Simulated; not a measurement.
# AlN (F-43m): a band-gap study from PBE to G0W0 at the band limit, part 2 of 3

Aim: a best estimate of the quasiparticle gap of AlN (F-43m), with each correction and its cost laid out.

Density functionals, hybrids, G0W0, plane waves, PAW. Known limits of the many-body steps: not at the basis limit; coarse k mesh.

So far. Step 6 (PBE0): The gap stands +1.96 eV against PBE. Step 7 (DDH-PBE0): The gap stands +1.71 eV against PBE; the share of exchange is 0.218, one over an ε∞ of 4.6.

In doubt: masses and optical values from hybrid runs of this build are listed as unsure (step 13), which bears on the screening that GW takes from such a start.

### Step 8. Dielectric tensor

The response to a uniform field gives ε∞, a yardstick for the screening that GW builds on its mesh.

This step: dielectric response by perturbation theory, PBE, plane waves, PAW; PAW set soft_1.

Contents of input.yaml:

```yaml
crystal:
  lattice:
    - [0.0, 2.1839935596, 2.1839935596]
    - [2.1839935596, 0.0, 2.1839935596]
    - [2.1839935596, 2.1839935596, 0.0]
  atoms:
    - { symbol: Al, position: [0.0, 0.0, 0.0] }
    - { symbol: "N", position: [0.75, 0.75, 0.75] }
kpoints:
  mp_grid: { grid: [8, 8, 8] }
hamiltonian:
  xc: pbe
  pseudopotentials: { kind: paw, paw: { folder: soft_1 } }
scf:
  occupations: { method: fixed }
dielectric: {}
```

The run is started by

```
$ dft run input.yaml --threads 3 --pin off --max-ram 92160MiB --backend cuda --events-out ev --progress --plain --runs-dir out --devices 1 --max-vram 13GiB
```

Numbers of over 12 decimals in the logs are rounded to 6 here.

What it wrote:

```text
GPUs: using 1 of 1 available (devices: 1).
[...]
GPU FFT provider: cuFFT
GPU libraries: cuBLAS 13.8.2, cuFFT 12.4.0, cuSOLVER 12.3.4
Crystal: 2 atoms, lattice volume = 20.835 Å³
Basis set: ecut = 420 eV, 411 PW (Γ), exchange–correlation on 48×48×48 points (8 copies of the dense FFT grid, shifted against one another)
Bands: 8, of which v1, the nominal top of the filled ones, is band 4 counted from 1 (3 counted from 0)
Symmetry: 24 space group operations
k-points: 95 of 512 (irreducible under 4 space group operations, time reversal used)
[...]
GPU buffer pool allocated for 13824 grid points (all kernels)
[...]
SCF iter   1: F=—  HF=-925.659103 eV  |F-HF|=—  |Δ(HF+E_count)|=         —  Δρ=1.39e-1  dr2=4.93e0  ethr=3.10e-3  ⟨swp⟩=4.1  Hψ=4967  notcnv=0  defer=13
[...]
SCF iter   8: F=-924.209316 eV  HF=-924.209316 eV  |F-HF|=8.41e-12  |Δ(HF+E_count)|=   4.27e-9  Δρ=2.08e-7  dr2=4.45e-12  ethr=1.25e-12  ⟨swp⟩=4.0  Hψ=3665  notcnv=0
SCF 1 converged in 8 iterations: F = -924.209316 eV  dr2 = 4.45e-12
[...]
the response reads at least the filled bands of the reference SCF and the lowest empty band at each k-point, and that SCF's band table does not vouch for those bands. The notice of the band table in this run's record says why
[...]
DFPT response loops at Γ: preconditioner auto → none (the input reference at scf.mixing.eps_inf says where Resta's filter doesn't serve); β = 0.50; Broyden in place of MSR1
── the response to a field inside a basis, on 8×8×8 k-points: an SCF that follows is theirs, and a resumed run solves both again ──
[...]
GPU FFT provider: cuFFT
GPU libraries: cuBLAS 13.8.2, cuFFT 12.4.0, cuSOLVER 12.3.4
Bands: 5, of which v1, the nominal top of the filled ones, is band 4 counted from 1 (3 counted from 0)
k-points: 60 of 512 (irreducible under 6 space group operations, time reversal used)
[...]
GPU buffer pool allocated for 13824 grid points (all kernels)
GPU transforms: band sums: pruned to the plane-wave sphere, on 24×24×24
Eigensolver: Dense (60 Hₖ)
[...]
SCF 1 converged in 4 iterations: F = -924.210567 eV  dr2 = 1.36e-9
[...]
SCF converged after 8 iterations
Free energy (F): -924.209316 eV
[...]
Internal energy: -924.209316 eV  (E = F + TS)
E sigma→0 (E₀):  -924.209316 eV
Fermi energy:    6.963314 eV
[...]
--- Band table (eV; the first three rows and the last of 95) ---
[...]
--- Dielectric response (ions clamped): 3 representative field directions + reference, inside a basis on a mesh of 512 k-points (Σ response iterations 15) ---
  ε∞ (high-frequency dielectric tensor):
        4.578783     0.000000    -0.000000
        0.000000     4.578783     0.000000
       -0.000000     0.000000     4.578783
  Born effective charges Z* (e; rows j = field, columns β = displacement):
    site 0:
         2.54489    0.00000   -0.00000
         0.00000    2.54489    0.00000
         0.00000    0.00000    2.54489
    site 1:
        -2.54489   -0.00000    0.00000
        -0.00000   -2.54489   -0.00000
        -0.00000   -0.00000   -2.54489
  Z* charge neutrality: 5.667e-4 e pre-enforcement
  solved inside a basis spanned on kpoints, on 8×8×8 k-points, its susceptibility summed on 12×12×12: ε∞ is read to err by 1.1e-2, Z* by 8.6e-3 e (field_mesh: kpoints solves on kpoints); Z* is corrected for what the basis lacks
```

The job ended after 13 s (1 × NVIDIA H100 80GB HBM3 (shared by 6 runs) with 3 threads of AMD EPYC 7R13 (Zen 3), shared host; peak memory 0.99 GiB; 14 s of CPU time).

This step gave:

* stated error of ε∞: 0.011

One over ε∞ averages 0.22, near the quarter of exact exchange in PBE0.

High-frequency dielectric tensor:

```
4.58 0.00 0.00
0.00 4.58 0.00
0.00 0.00 4.58
```

### Step 9. G0W0, 6×6×6 mesh, 21 empty bands, screening to 60 eV, PAW set soft_1 files

G0W0 replaces the xc potential by the self-energy, built once from these orbitals. Only a window of levels is corrected, while the sums run over the empty bands that the input names. This step takes PAW set soft_1 files.

This step: G0W0 on PBE, plane waves, PAW; PAW set soft_1.

input.yaml, the sections that differ from step 8:

```yaml
kpoints:
  mp_grid: { grid: [6, 6, 6] }
gw:
  n_empty_bands: 21
  ecut_chi: 60
  qp_bands: [v2, c2]
  qp_kpoints: band_edges
  screening: { model: contour_deformation }
# crystal, hamiltonian, scf: as in step 8
# dielectric: removed
```

What it wrote:

```text
GPUs: using 1 of 1 available (devices: 1).
[...]
GPU FFT provider: cuFFT
GPU libraries: cuBLAS 13.8.2, cuFFT 12.4.0, cuSOLVER 12.3.4
Crystal: 2 atoms, lattice volume = 20.835 Å³
Basis set: ecut = 420 eV, 411 PW (Γ)
Bands: 8, of which v1, the nominal top of the filled ones, is band 4 counted from 1 (3 counted from 0)
Symmetry: 24 space group operations
[...]
k-points: 16 of 216 (time reversal used)
[...]
1     6     18.6294    -6.9105    -4.8641   -13.1362  0.7971    20.0037    19.9909  root
[...]
12     3      5.1996   -21.2109     4.0323   -16.5476  0.7753     4.5636     4.5685  root
    12     4      5.1996   -21.2109     4.0323   -16.5476  0.7753     4.5636     4.5685  root
    12     5     10.2882    -5.8665    -3.6412   -10.1533  0.8318    10.9367    10.9338  root
    12     6     15.5843    -6.0620    -4.1860   -11.3011  0.8333    16.6471    16.6374  root
[key lines of the parts left out:]
SCF converged after 7 iterations
Free energy (F): -924.207667 eV
Fermi energy:    6.965493 eV
```

Wall time 12 s (1 × NVIDIA H100 80GB HBM3 (shared by 6 runs) with 3 threads); peak memory 0.96 GiB.

Numbers from this step:

```yaml
bands_summed: 25
rpa_eps_infinity_on_this_mesh_eigenvalues: 4.508, 4.508, 4.508
plane_waves_in_the_screening_matrix: 15
g0w0_gap_on_the_mesh: 4.276 eV
k_of_the_valence_top: 0, 0, 0
k_of_the_conduction_bottom: 0, -0.5, -0.5
starting_gap_on_the_mesh: 3.323 eV
least_direct_g0w0_gap_on_the_computed_points: 5.455 eV
```

The gap on the mesh goes from 3.32 eV to 4.28 eV, a correction of +0.95 eV. Between the two edge states, bare exchange in place of the xc potential would open the gap by 8.34 eV, and correlation takes back 7.39 eV.

### Step 10. G0W0, 6×6×6 mesh, 62 empty bands, screening to 120 eV, PAW set soft_1 files

Another rung: the empty bands reach about as high as the screening cutoff, so the two stay in balance.

input.yaml: that of step 9 with these lines changed.

```diff
@@ -16,4 +16,4 @@
 gw:
-  n_empty_bands: 21
-  ecut_chi: 60
+  n_empty_bands: 62
+  ecut_chi: 120
   qp_bands: [v2, c2]
```

What it wrote:

```text
GPUs: using 1 of 1 available (devices: 1).
[...]
GPU FFT provider: cuFFT
GPU libraries: cuBLAS 13.8.2, cuFFT 12.4.0, cuSOLVER 12.3.4
Crystal: 2 atoms, lattice volume = 20.835 Å³
Basis set: ecut = 420 eV, 411 PW (Γ)
Bands: 8, of which v1, the nominal top of the filled ones, is band 4 counted from 1 (3 counted from 0)
Symmetry: 24 space group operations
[...]
k-points: 16 of 216 (time reversal used)
[...]
1     6     18.6294    -6.9105    -5.2215   -13.1362  0.7964    19.6450    19.6336  root
[...]
12     3      5.1996   -21.2109     3.6389   -16.5476  0.7700     4.1617     4.1752  root
    12     4      5.1996   -21.2109     3.6389   -16.5476  0.7700     4.1617     4.1752  root
    12     5     10.2882    -5.8665    -3.8334   -10.1533  0.8306    10.7430    10.7416  root
    12     6     15.5843    -6.0620    -4.4641   -11.3011  0.8318    16.3643    16.3593  root
[key lines of the parts left out:]
SCF converged after 7 iterations
Free energy (F): -924.207667 eV
Fermi energy:    6.965493 eV
```

The job ended after 10 s (1 × NVIDIA H100 80GB HBM3 (shared by 6 runs) with 3 threads; peak memory 0.97 GiB).

Numbers from this step:

```
bands summed                                 : 66
RPA ε∞ on this mesh (eigenvalues)            : 4.407, 4.407, 4.407
plane waves in the screening matrix          : 59
G0W0 gap on the mesh                         : 4.580 eV
k of the valence top                         : 0, 0, 0
k of the conduction bottom                   : 0, -0.5, -0.5
starting gap on the mesh                     : 3.323 eV
least direct G0W0 gap on the computed points : 5.773 eV
```

Against the run with 6×6×6 mesh, 21 empty bands, screening to 60 eV, PAW set soft_1 files, the gap moves by +0.30 eV.

### Step 11. G0W0, 6×6×6 mesh, 133 empty bands, screening to 200 eV, PAW set soft_1 files

input.yaml: that of step 10 with these lines changed.

```diff
@@ -16,4 +16,4 @@
 gw:
-  n_empty_bands: 62
-  ecut_chi: 120
+  n_empty_bands: 133
+  ecut_chi: 200.0
   qp_bands: [v2, c2]
```

What it wrote:

```text
GPUs: using 1 of 1 available (devices: 1).
[...]
GPU FFT provider: cuFFT
GPU libraries: cuBLAS 13.8.2, cuFFT 12.4.0, cuSOLVER 12.3.4
Crystal: 2 atoms, lattice volume = 20.835 Å³
Basis set: ecut = 420 eV, 411 PW (Γ)
Bands: 8, of which v1, the nominal top of the filled ones, is band 4 counted from 1 (3 counted from 0)
Symmetry: 24 space group operations
[...]
k-points: 16 of 216 (time reversal used)
[...]
GPU buffer pool allocated for 13824 grid points (all kernels)
[...]
SCF iter   1: F=—  HF=-925.658789 eV  |F-HF|=—  |Δ(HF+E_count)|=         —  Δρ=1.39e-1  dr2=4.93e0  ethr=3.10e-3  ⟨swp⟩=4.2  Hψ=839  notcnv=0  defer=4
[...]
SCF iter   7: F=-924.207667 eV  HF=-924.207667 eV  |F-HF|=3.73e-9  |Δ(HF+E_count)|=   5.43e-8  Δρ=4.88e-6  dr2=3.02e-9  ethr=1.25e-9  ⟨swp⟩=3.9  Hψ=575  notcnv=0
SCF 1 converged in 7 iterations: F = -924.207667 eV  dr2 = 3.02e-9
[...]
G₀W₀ screening: q 1/16
[... further progress lines ...]
[...]
SCF converged after 7 iterations
Free energy (F): -924.207667 eV
[...]
Internal energy: -924.207667 eV  (E = F + TS)
E sigma→0 (E₀):  -924.207667 eV
Fermi energy:    6.965493 eV
[...]
--- Band table (eV; the first three rows and the last of 16) ---
[...]
0     3      6.9655   -21.7299     2.9828   -17.6767  0.7769     5.8836     5.8951  root
     0     4      6.9655   -21.7299     2.9828   -17.6767  0.7769     5.8836     5.8951  root
     0     5     11.1514    -9.8106    -4.0333   -14.4660  0.8123    11.7762    11.7735  root
     0     6     19.5431    -6.5416    -5.3275   -12.7903  0.8047    20.4712    20.4643  root
     1     3      6.8345   -21.7241     3.0221   -17.6174  0.7763     5.7378     5.7499  root
     1     4      6.8345   -21.7241     3.0221   -17.6174  0.7763     5.7378     5.7499  root
     1     5     12.5774   -10.1092    -4.2411   -15.0503  0.8034    13.2812    13.2773  root
     1     6     18.6294    -6.9105    -5.3393   -13.1362  0.7962    19.5250    19.5157  root
     2     3      6.5971   -21.7382     3.0963   -17.5330  0.7751     5.4751     5.4882  root
     2     4      6.5971   -21.7382     3.0963   -17.5330  0.7751     5.4751     5.4882  root
     2     5     13.9750    -8.6910    -4.6356   -14.0827  0.8063    14.7365    14.7311  root
     2     6     17.3721    -7.4617    -5.5629   -13.8471  0.7672    18.2075    18.1946  root
     3     3      6.4887   -21.7525     3.1294   -17.5043  0.7745     5.3563     5.3699  root
     3     4      6.4887   -21.7525     3.1294   -17.5043  0.7745     5.3563     5.3699  root
     3     5     14.3475    -7.9143    -4.6070   -13.2673  0.8179    15.0983    15.0936  root
     3     6     16.8287    -7.5444    -5.7363   -14.0699  0.7554    17.6316    17.6178  root
     7     3      5.1499   -20.9224     3.3876   -16.3124  0.7679     3.9073     3.9275  root
     7     4      6.4569   -21.7007     3.1243   -17.4550  0.7745     5.3218     5.3356  root
     7     5     14.9497    -7.5630    -4.9640   -13.2587  0.7904    15.6881    15.6814  root
     7     6     15.8132    -7.1541    -4.8696   -12.7723  0.8092    16.5680    16.5619  root
     8     3      5.7664   -21.1252     3.2498   -16.6890  0.7719     4.5629     4.5800  root
     8     4      6.8348   -21.8284     3.0323   -17.7143  0.7761     5.7410     5.7531  root
     8     5     13.9299    -9.6701    -4.6481   -15.1000  0.7935    14.7179    14.7116  root
     8     6     17.7906    -6.3235    -5.2931   -12.3910  0.7927    18.5691    18.5650  root
[...]
10     3      4.4481   -20.4108     3.5075   -15.6341  0.7636     3.1540     3.1789  root
    10     4      5.4764   -21.2835     3.3541   -16.7124  0.7696     4.2408     4.2595  root
    10     5     11.6529    -6.4452    -4.1056   -11.0252  0.8218    12.1290    12.1273  root
    10     6     16.6026    -6.6859    -4.7844   -12.2505  0.8171    17.3887    17.3828  root
    12     3      5.1996   -21.2109     3.4234   -16.5476  0.7678     3.9394     3.9598  root
    12     4      5.1996   -21.2109     3.4234   -16.5476  0.7678     3.9394     3.9598  root
    12     5     10.2882    -5.8665    -3.9027   -10.1533  0.8303    10.6733    10.6723  root
    12     6     15.5843    -6.0620    -4.5408   -11.3011  0.8317    16.2866    16.2826  root
```

The job ended after 20 s (1 × NVIDIA H100 80GB HBM3 (shared by 6 runs) with 3 threads; peak memory 1 GiB; 18 s of CPU time).

This step gave:

| Property | Result |
| --- | --- |
| bands summed | 137 |
| RPA ε∞ on this mesh (eigenvalues) | 4.393, 4.393, 4.393 |
| plane waves in the screening matrix | 137 |
| q-points in the mesh | 216 |
| G0W0 gap on the mesh | 4.777 eV |
| k of the valence top | 0, 0, 0 |
| k of the conduction bottom | 0, -0.5, -0.5 |
| starting gap on the mesh | 3.323 eV |
| Z at the valence top | 0.7769 |
| Z at the conduction bottom | 0.8303 |
| least direct G0W0 gap on the computed points | 5.878 eV |

Against the run with 6×6×6 mesh, 62 empty bands, screening to 120 eV, PAW set soft_1 files, the gap moves by +0.20 eV.

Limits: finite bands, cutoff and mesh. v1 is the top filled band, c1 the lowest empty one. Levels before and after the correction, in eV, zero at the valence-band top of each column:

```tsv
	conduction bottom	valence top
Kohn-Sham	3.32	0.00
G0W0	4.78	0.00
```

```tsv
	level	occupation	energy (eV)
Kohn-Sham	Γ v2-v1	2	0.000
Kohn-Sham	Γ c1	0	4.186
Kohn-Sham	Γ c2	0	12.578
Kohn-Sham	(0 -0.5 -0.5) v2-v1	2	-1.766
Kohn-Sham	(0 -0.5 -0.5) c1	0	3.323
Kohn-Sham	(0 -0.5 -0.5) c2	0	8.619
G0W0	Γ v2-v1	2	0.000
G0W0	Γ c1	0	5.878
G0W0	Γ c2	0	14.569
G0W0	(0 -0.5 -0.5) v2-v1	2	-1.935
G0W0	(0 -0.5 -0.5) c1	0	4.777
G0W0	(0 -0.5 -0.5) c2	0	10.387
```

How the two edges are built up, in eV (the quasiparticle level is the starting level plus Σx plus Σc less Vxc):

```tsv
run	edge	start	Σx	Σc	Vxc	Z	QP
25 bands	valence top	6.97	-21.73	3.75	-17.68	0.79	6.66
25 bands	conduction bottom	10.29	-5.87	-3.64	-10.15	0.83	10.93
66 bands	valence top	6.97	-21.73	3.25	-17.68	0.78	6.16
66 bands	conduction bottom	10.29	-5.87	-3.83	-10.15	0.83	10.74
137 bands	valence top	6.97	-21.73	2.98	-17.68	0.78	5.90
137 bands	conduction bottom	10.29	-5.87	-3.90	-10.15	0.83	10.67
```

### Step 12. G0W0@PBE, 4×4×4 mesh, 62 empty bands, screening to 120 eV, PAW set soft_1 files

A second mesh at equal bands and cutoff isolates the sampling error. Bands and cutoff differ from the step before, so it is read against an earlier run that matches them.

input.yaml: that of step 11 with these lines changed.

```diff
@@ -9,3 +9,3 @@
 kpoints:
-  mp_grid: { grid: [6, 6, 6] }
+  mp_grid: { grid: [4, 4, 4] }
 hamiltonian:
@@ -16,4 +16,4 @@
 gw:
-  n_empty_bands: 133
-  ecut_chi: 200.0
+  n_empty_bands: 62
+  ecut_chi: 120
   qp_bands: [v2, c2]
```

What it wrote:

```text
GPUs: using 1 of 1 available (devices: 1).
[...]
GPU FFT provider: cuFFT
GPU libraries: cuBLAS 13.8.2, cuFFT 12.4.0, cuSOLVER 12.3.4
Crystal: 2 atoms, lattice volume = 20.835 Å³
Basis set: ecut = 420 eV, 411 PW (Γ)
Bands: 8, of which v1, the nominal top of the filled ones, is band 4 counted from 1 (3 counted from 0)
Symmetry: 24 space group operations
[...]
k-points: 8 of 64 (time reversal used)
[...]
1     6     17.9595    -7.2241    -5.3369   -13.5189  0.7814    18.9331    18.9173  root
[...]
6     3      5.2229   -21.3001     3.7457   -16.5409  0.7680     4.1959     4.2095  root
     6     4      5.2229   -21.3001     3.7457   -16.5409  0.7680     4.1959     4.2095  root
     6     5     10.2928    -5.7297    -3.9887   -10.1398  0.8254    10.7156    10.7142  root
     6     6     15.5893    -5.9960    -4.5662   -11.2947  0.8272    16.3266    16.3217  root
[key lines of the parts left out:]
SCF converged after 7 iterations
Free energy (F): -924.172942 eV
Fermi energy:    6.994196 eV
```

Wall time 9 s (1 × NVIDIA H100 80GB HBM3 (shared by 6 runs) with 3 threads); peak memory 0.96 GiB; 5.4 s of CPU time.

Numbers from this step:

```
bands summed                                 : 66
RPA ε∞ on this mesh (eigenvalues)            : 4.980, 4.980, 4.980
plane waves in the screening matrix          : 59
G0W0 gap on the mesh                         : 4.516 eV
k of the valence top                         : 0, 0, 0
k of the conduction bottom                   : 0, -0.5, -0.5
starting gap on the mesh                     : 3.299 eV
least direct G0W0 gap on the computed points : 5.741 eV
```

Against the run with 6×6×6 mesh, 62 empty bands, screening to 120 eV, PAW set soft_1 files, the gap moves by −0.06 eV, while the start moved by −0.02 eV.

### Step 13. G0W0@HSE06, 6×6×6 mesh, 62 empty bands, screening to 120 eV, PAW set soft_1 files

The same correction from a different start measures what one shot leaves open.

This step: G0W0 on HSE06, plane waves, PAW; PAW set soft_1.

input.yaml: that of step 12 with these lines changed.

```diff
@@ -9,5 +9,5 @@
 kpoints:
-  mp_grid: { grid: [4, 4, 4] }
+  mp_grid: { grid: [6, 6, 6] }
 hamiltonian:
-  xc: pbe
+  xc: hse06
   pseudopotentials: { kind: paw, paw: { folder: soft_1 } }
```

What it wrote:

```text
GPUs: using 1 of 1 available (devices: 1).
[...]
GPU FFT provider: cuFFT
GPU libraries: cuBLAS 13.8.2, cuFFT 12.4.0, cuSOLVER 12.3.4
Crystal: 2 atoms, lattice volume = 20.835 Å³
Basis set: ecut = 420 eV, 411 PW (Γ)
Bands: 8, of which v1, the nominal top of the filled ones, is band 4 counted from 1 (3 counted from 0)
Symmetry: 24 space group operations
[...]
k-points: 16 of 216 (time reversal used)
[...]
1     5     13.0835    -9.6480    -3.9034   -14.2104  0.8304    13.7453    13.7427  root
     1     6     19.4112    -6.7629    -4.8086   -12.2055  0.8233    20.0486    20.0452  root
[...]
12     3      4.1038   -21.2306     3.2455   -17.6122  0.7994     3.7298     3.7310  root
    12     4      4.1038   -21.2306     3.2455   -17.6122  0.7994     3.7298     3.7310  root
    12     5     10.5859    -5.6475    -3.6972    -9.7363  0.8521    10.9783    10.9775  root
    12     6     16.1214    -5.9422    -4.1920   -10.6816  0.8530    16.6707    16.6689  root
[key lines of the parts left out:]
Free energy (F): -924.666771 eV
Fermi energy:    6.031893 eV
```

Elapsed: 22 s, on 1 × NVIDIA H100 80GB HBM3 (shared by 6 runs) with 3 threads; peak memory 1.1 GiB; 16 s of CPU time.

Numbers from this step:

| Property | Result |
| --- | --- |
| bands summed | 66 |
| RPA ε∞ on this mesh (eigenvalues) | 3.681, 3.681, 3.681 |
| plane waves in the screening matrix | 59 |
| G0W0 gap on the mesh | 5.196 eV |
| k of the valence top | 0, 0, 0 |
| k of the conduction bottom | 0, -0.5, -0.5 |
| starting gap on the mesh | 4.554 eV |
| least direct G0W0 gap on the computed points | 6.422 eV |

Against the run with 6×6×6 mesh, 62 empty bands, screening to 120 eV, PAW set soft_1 files on PBE, the gap moves by +0.62 eV, while the start moved by +1.23 eV.

(Continued in part 3 of 3.)

[Paths, hosts, dates, memory and timing lines, banners, echoed tables and standing remarks are left out of the program output.]

[Logs are printed without paths, hosts, clocks, repeated set-up lines and the standing remarks that a program may print on its own settings, such as how far it seeks lower states.]

[Runs of the session that timed out or met a known fault of the program may be left out.]

[Cells called generated may have been cut or substituted from an entry of the Crystallography Open Database or the Materials Project.]

[Hosts, paths, dates, database ids (printed as entryN), source tags and the programs' standing remarks are cut or masked in the printed files.]
